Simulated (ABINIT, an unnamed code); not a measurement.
# NbC (Niobocarbide): phonons by linear response, part 3 of 4

Aim: the phonon dispersion of NbC (Niobocarbide), checked by a second program.

ABINIT 10.8.3; DFT LDA, scalar-relativistic, plane waves, PseudoDojo norm-conserving pseudopotentials.

So far. Step 4 (Ground state): The cell stands at -0.81 GPa: the relaxation ran with a smoothed and higher cutoff, and the difference is a stress of the finite basis. Step 5 (Linear response at Γ): The acoustic modes at Γ come out as far as 3.5 cm⁻¹ from zero, where they should vanish, a small numerical error. The relaxed cell has a = 4.429 Å (conventional setting).

**7. Dispersion**

anaddb transforms the dynamical matrices to force constants and back along the path; points of the mesh come back as solved, but for the sum rule and, in polar crystals, the LO-TO term at Γ; the rest is interpolation.

The input, anaddb.abi:

```
ddb_filepath "all_DDB"
output_file "anaddb.abo"
outdata_prefix "anaddb"
ifcflag 1
ngqpt 2 2 2
nqshft 1
q1shft 0.0 0.0 0.0
asr 1
chneut 0
dipdip 0
dipquad 0
quadquad 0
enunit 0
eivec 0
nph1l 62
qph1l 
    0.0 0.0 0.0 1.0
    0.05 0.0 0.05 1.0
    0.1 0.0 0.1 1.0
    0.15 0.0 0.15 1.0
    0.2 0.0 0.2 1.0
    0.25 0.0 0.25 1.0
    0.3 0.0 0.3 1.0
    0.35 0.0 0.35 1.0
    0.4 0.0 0.4 1.0
    0.45 0.0 0.45 1.0
    0.5 0.0 0.5 1.0
    0.5125 0.025 0.5125 1.0
    0.525 0.05 0.525 1.0
    0.5375 0.075 0.5375 1.0
    0.55 0.1 0.55 1.0
    0.5625 0.125 0.5625 1.0
    0.575 0.15 0.575 1.0
    0.5875 0.175 0.5875 1.0
    0.6 0.2 0.6 1.0
    0.6125 0.225 0.6125 1.0
    0.625 0.25 0.625 1.0
    0.375 0.375 0.75 1.0
    0.3375 0.3375 0.675 1.0
    0.3 0.3 0.6 1.0
    0.2625 0.2625 0.525 1.0
    0.225 0.225 0.45 1.0
    0.1875 0.1875 0.375 1.0
    0.15 0.15 0.3 1.0
    0.1125 0.1125 0.225 1.0
    0.075 0.075 0.15 1.0
    0.0375 0.0375 0.075 1.0
    0.0 0.0 0.0 1.0
    0.05 0.05 0.05 1.0
    0.1 0.1 0.1 1.0
    0.15 0.15 0.15 1.0
    0.2 0.2 0.2 1.0
    0.25 0.25 0.25 1.0
    0.3 0.3 0.3 1.0
    0.35 0.35 0.35 1.0
    0.4 0.4 0.4 1.0
    0.45 0.45 0.45 1.0
    0.5 0.5 0.5 1.0
    0.5 0.475 0.525 1.0
    0.5 0.45 0.55 1.0
    0.5 0.425 0.575 1.0
    0.5 0.4 0.6 1.0
    0.5 0.375 0.625 1.0
    0.5 0.35 0.65 1.0
    0.5 0.325 0.675 1.0
    0.5 0.3 0.7 1.0
    0.5 0.275 0.725 1.0
    0.5 0.25 0.75 1.0
    0.5 0.225 0.725 1.0
    0.5 0.2 0.7 1.0
    0.5 0.175 0.675 1.0
    0.5 0.15 0.65 1.0
    0.5 0.125 0.625 1.0
    0.5 0.1 0.6 1.0
    0.5 0.075 0.575 1.0
    0.5 0.05 0.55 1.0
    0.5 0.025 0.525 1.0
    0.5 0.0 0.5 1.0
```

The input, mrgddb.in:

```
all_DDB
merged
3
dfpt_gammao_DDB
dfpt_qo_DS1_DDB
dfpt_qo_DS2_DDB
```

On the command line:

```sh
> mrgddb < mrgddb.in > mrgddb.log
> OMP_NUM_THREADS=1 anaddb anaddb.abi > anaddb.log
```

anaddb.abo, the main output file:

```text
[banners, grids, parts of the stress and lines that vanish by symmetry left out]
-outvars_anaddb: echo values of input variables ----------------------

 Flags :
[...]
Phonon wavevector (reduced coordinates) :  0.00000  0.00000  0.00000
 Phonon energies in Hartree :
[...]
Phonon frequencies in cm-1    :
-  0.000000E+00  0.000000E+00  0.000000E+00  5.527195E+02  5.527195E+02
-  5.527195E+02
[...]
Phonon wavevector (reduced coordinates) :  0.05000  0.00000  0.05000
 Phonon energies in Hartree :
[...]
Phonon frequencies in cm-1    :
-  2.556519E+01  2.556519E+01  4.635857E+01  5.549041E+02  5.549041E+02
-  5.549912E+02
[...]
Phonon wavevector (reduced coordinates) :  0.10000  0.00000  0.10000
 Phonon energies in Hartree :
[...]
Phonon frequencies in cm-1    :
-  5.062494E+01  5.062494E+01  8.946845E+01  5.607739E+02  5.607739E+02
-  5.614608E+02
[...]
Phonon wavevector (reduced coordinates) :  0.15000  0.00000  0.15000
 Phonon energies in Hartree :
[...]
Phonon frequencies in cm-1    :
-  7.545948E+01  7.545948E+01  1.272828E+02  5.684572E+02  5.684572E+02
-  5.710044E+02
[...]
Phonon wavevector (reduced coordinates) :  0.20000  0.00000  0.20000
 Phonon energies in Hartree :
[...]
Phonon frequencies in cm-1    :
-  1.008533E+02  1.008533E+02  1.593688E+02  5.754782E+02  5.754782E+02
-  5.817436E+02
  Phonon wavevector (reduced coordinates) :  0.25000  0.00000  0.25000
 Phonon energies in Hartree :
[...]
Phonon frequencies in cm-1    :
-  1.270393E+02  1.270393E+02  1.862973E+02  5.796429E+02  5.796429E+02
-  5.915640E+02
  Phonon wavevector (reduced coordinates) :  0.30000  0.00000  0.30000
 Phonon energies in Hartree :
[...]
Phonon frequencies in cm-1    :
-  1.530299E+02  1.530299E+02  2.086359E+02  5.798607E+02  5.798607E+02
-  5.989238E+02
  Phonon wavevector (reduced coordinates) :  0.35000  0.00000  0.35000
 Phonon energies in Hartree :
[...]
Phonon frequencies in cm-1    :
-  1.768147E+02  1.768147E+02  2.264168E+02  5.765433E+02  5.765433E+02
-  6.033667E+02
  Phonon wavevector (reduced coordinates) :  0.40000  0.00000  0.40000
 Phonon energies in Hartree :
[...]
Phonon frequencies in cm-1    :
-  1.960108E+02  1.960108E+02  2.393094E+02  5.714425E+02  5.714425E+02
-  6.054293E+02
  Phonon wavevector (reduced coordinates) :  0.45000  0.00000  0.45000
 Phonon energies in Hartree :
[...]
Phonon frequencies in cm-1    :
-  2.084910E+02  2.084910E+02  2.470520E+02  5.669713E+02  5.669713E+02
-  6.061004E+02
  Phonon wavevector (reduced coordinates) :  0.50000  0.00000  0.50000
 Phonon energies in Hartree :
[...]
Phonon frequencies in cm-1    :
-  2.128191E+02  2.128191E+02  2.496198E+02  5.652076E+02  5.652076E+02
-  6.062188E+02
  Phonon wavevector (reduced coordinates) :  0.51250  0.02500  0.51250
 Phonon energies in Hartree :
[...]
Phonon frequencies in cm-1    :
-  2.126714E+02  2.128304E+02  2.492739E+02  5.653656E+02  5.656480E+02
-  6.063683E+02
  Phonon wavevector (reduced coordinates) :  0.52500  0.05000  0.52500
 Phonon energies in Hartree :
[...]
Phonon frequencies in cm-1    :
-  2.122270E+02  2.128571E+02  2.482392E+02  5.658356E+02  5.669572E+02
-  6.068111E+02
  Phonon wavevector (reduced coordinates) :  0.53750  0.07500  0.53750
 Phonon energies in Hartree :
[...]
Phonon frequencies in cm-1    :
-  2.114822E+02  2.128779E+02  2.465251E+02  5.666057E+02  5.691005E+02
-  6.075302E+02
[...]
Phonon wavevector (reduced coordinates) :  0.50000  0.47500  0.52500
 Phonon energies in Hartree :
[...]
Phonon frequencies in cm-1    :
-  1.257227E+02  1.261307E+02  1.728188E+02  6.079657E+02  6.087484E+02
-  6.699386E+02
  Phonon wavevector (reduced coordinates) :  0.50000  0.45000  0.55000
 Phonon energies in Hartree :
[...]
Phonon frequencies in cm-1    :
-  1.328629E+02  1.343272E+02  1.764913E+02  6.056499E+02  6.086894E+02
-  6.659605E+02
  Phonon wavevector (reduced coordinates) :  0.50000  0.42500  0.57500
 Phonon energies in Hartree :
[...]
Phonon frequencies in cm-1    :
-  1.433325E+02  1.461272E+02  1.820040E+02  6.020973E+02  6.086025E+02
-  6.596626E+02
  Phonon wavevector (reduced coordinates) :  0.50000  0.40000  0.60000
 Phonon energies in Hartree :
[...]
Phonon frequencies in cm-1    :
-  1.556350E+02  1.596689E+02  1.886019E+02  5.977366E+02  6.085017E+02
-  6.515288E+02
  Phonon wavevector (reduced coordinates) :  0.50000  0.37500  0.62500
 Phonon energies in Hartree :
[...]
Phonon frequencies in cm-1    :
-  1.684094E+02  1.733303E+02  1.954602E+02  5.931013E+02  6.084016E+02
-  6.422060E+02
  Phonon wavevector (reduced coordinates) :  0.50000  0.35000  0.65000
 Phonon energies in Hartree :
[...]
Phonon frequencies in cm-1    :
-  1.805650E+02  1.858637E+02  2.017940E+02  5.887596E+02  6.083141E+02
-  6.324762E+02
[...]
Phonon wavevector (reduced coordinates) :  0.50000  0.02500  0.52500
 Phonon energies in Hartree :
[...]
Phonon frequencies in cm-1    :
-  2.125695E+02  2.127987E+02  2.489310E+02  5.655832E+02  5.660233E+02
-  6.065147E+02
  Phonon wavevector (reduced coordinates) :  0.50000  0.00000  0.50000
 Phonon energies in Hartree :
[...]
Phonon frequencies in cm-1    :
-  2.128191E+02  2.128191E+02  2.496198E+02  5.652076E+02  5.652076E+02
-  6.062188E+02
-
```

This step gave:

```yaml
lowest_frequency_on_the_path: 0 cm⁻¹
```

Anaddb. The phonon branches at the labelled points (cm⁻¹):

```
    point  branch 1  branch 2  branch 3  branch 4  branch 5  branch 6
        Γ         0         0         0       553       553       553
  halfway       127       127       186       580       580       592
        X       213       213       250       565       565       606
  halfway       209       213       241       569       576       610
        U       198       210       218       578       600       617
jump to K       198       210       218       578       600       617
  halfway       114       133       163       579       599       616
        Γ         0         0         0       553       553       553
  halfway       103       103       138       579       579       611
        L       123       123       172       609       609       671
  halfway       168       173       196       593       608       642
        W       210       211       211       581       608       608
  halfway       208       212       234       573       583       611
        X       213       213       250       565       565       606
```

The phonon branches as a text plot (rows in cm⁻¹):

```
    657 |                                     ********
    629 |                ********            *        ***
    601 |      *************   ***         **********************
    573 |  **************************    ****           *********
    545 |**                         ******
    517 |
    489 |
    462 |
    434 |
    406 |
    378 |
    350 |
    322 |
    294 |
    266 |
    238 |        ********                                    ****
    210 |       * ***********                          **********
    182 |      * *         *****                *********
    154 |    ** *            *****           ***    **
    126 |   *  *               *****       *********
     98 |  * **                  ****     ***
     70 |   *                     ***    **
     42 | **                        **  **
     14 |**                          ****
         Γ           X  U|K            Γ         L        W     X
```

All branches are real along the path.

**8. Density of states**

Sums over the zone need many more wavevectors than were solved, so the interpolation is sampled on a dense mesh.

The input, anaddb.abi:

```
ddb_filepath "all_DDB"
output_file "anaddb.abo"
outdata_prefix "anaddb"
ifcflag 1
ngqpt 2 2 2
nqshft 1
q1shft 0.0 0.0 0.0
asr 1
chneut 0
dipdip 0
dipquad 0
quadquad 0
prtdos 2
ng2qpt 18 18 18
dosdeltae 4.5563e-06
ntemper 11
temperinc 100.0
tempermin 0.0
```

On the command line:

```sh
> OMP_NUM_THREADS=1 anaddb anaddb.abi > anaddb.log
```

anaddb.abo, the main output file:

```text
-outvars_anaddb: echo values of input variables ----------------------

 Flags :
     ifcflag         1
 Miscellaneous information :
         asr         1
      chneut         0
 Interatomic Force Constants Inputs :
      dipdip         0
     dipquad         0
    quadquad         0
      ifcana         0
      ifcout         0
 Description of grid 1 :
        brav         1
       ngqpt         2         2         2
      nqshft         1
      q1shft
                     0.00000000E+00  0.00000000E+00  0.00000000E+00
 Phonon DOS information :
   dosdeltae  4.55630000E-06
    dossmear  4.55633525E-06
 Description of grid 2 (Fourier interp. or BZ sampling):
      ng2qpt        18        18        18
      ngrids         4
      q2shft         0.00000000E+00  0.00000000E+00  0.00000000E+00

================================================================================

 read the DDB information and perform some checks

  ==== Info on the Cryst% object ====
 Real(R)+Recip(G) space primitive vectors, cartesian coordinates (Bohr,Bohr^-1):
 R(1)=  0.0000000  4.1849338  4.1849338  G(1)= -0.1194762  0.1194762  0.1194762
 R(2)=  4.1849338  0.0000000  4.1849338  G(2)=  0.1194762 -0.1194762  0.1194762
 R(3)=  4.1849338  4.1849338  0.0000000  G(3)=  0.1194762  0.1194762 -0.1194762
 Unit cell volume ucvol=  1.4658711E+02 bohr^3
 Angles (23,13,12)=  6.00000000E+01  6.00000000E+01  6.00000000E+01 degrees
 Time-reversal symmetry is present
 Reduced atomic positions [iatom, xred, symbol]:
    1)    0.0000000  0.0000000  0.0000000  Nb
    2)    0.5000000  0.5000000  0.5000000   C

 DDB file with 3 blocks has been read.

================================================================================

 Calculation of the interatomic forces

       Homogeneous q point set in the B.Z.
 Grid q points  :        8
  1)   0.00000000E+00  0.00000000E+00  0.00000000E+00
  2)   5.00000000E-01  0.00000000E+00  0.00000000E+00
  3)   0.00000000E+00  5.00000000E-01  0.00000000E+00
  4)   5.00000000E-01  5.00000000E-01  0.00000000E+00
  5)   0.00000000E+00  0.00000000E+00  5.00000000E-01
  6)   5.00000000E-01  0.00000000E+00  5.00000000E-01
  7)   0.00000000E+00  5.00000000E-01  5.00000000E-01
  8)   5.00000000E-01  5.00000000E-01  5.00000000E-01

 The interatomic forces have been obtained

================================================================================

 Calculation of phonon density of states

 Average speed of sound partial sums:     0.1785002861E-02 (at units)
-                                   =           3.9050 [km/s]

 Debye frequency from partial sums:     0.1319544327E-02 (Ha)
-                                 =     0.8682184593E+01 (THz)
-Debye temperature from partial sums:     0.4166791427E+03 (K)

 Average speed of sound:     0.2261106143E-02 (at units)
-                      =           4.9466 [km/s]

 Debye frequency from DOS:     0.1671498601E-02 (Ha)
-                        =     0.1099793247E+02 (THz)
-Debye temperature from DOS:     0.5278175121E+03 (K)

-
```

Read from the output:

| Item | Value |
| --- | --- |
| share of modes beyond 3i cm⁻¹ on the dense interpolated mesh | 0 |

The phonon density of states has structure finer than the step of the table below, so its rows give means over 25 cm⁻¹, whole bins alone (the curve runs from -30 to 698 cm⁻¹). Peaks (cm⁻¹: height): 206.0: 0.0388, 586.0: 0.0704, 610.0: 0.0600.

Tetrahedra. Table of phonon density of states by wavenumber; means over each step:

wavenumber (cm⁻¹), phonon density of states (1/cm⁻¹/cell) and a bar:
```
        0     0.0000 
       25     0.0002 
       50     0.0009 #
       75     0.0025 ##
      100     0.0059 ####
      125     0.0148 #########
      150     0.0208 #############
      175     0.0293 ##################
      200     0.0356 ######################
      225     0.0088 #####
      250     0.0012 #
      275     0.0000 
      300     0.0000 
      325     0.0000 
      350     0.0000 
      375     0.0000 
      400     0.0000 
      425     0.0000 
      450     0.0000 
      475     0.0000 
      500     0.0000 
      525     0.0000 
      550     0.0013 #
      575     0.0365 #######################
      600     0.0487 ##############################
      625     0.0250 ###############
      650     0.0077 #####
      675     0.0008
```

(Continued in part 4 of 4.)

[Host names and launcher messages were left out of these logs when they were recorded.]

[Logs are printed without paths, hosts, clocks, repeated set-up lines and the standing remarks that a program may print on its own settings, such as how far it seeks lower states.]

[Hosts, paths, dates, database ids (printed as entryN), source tags and the programs' standing remarks are cut or masked in the printed files.]
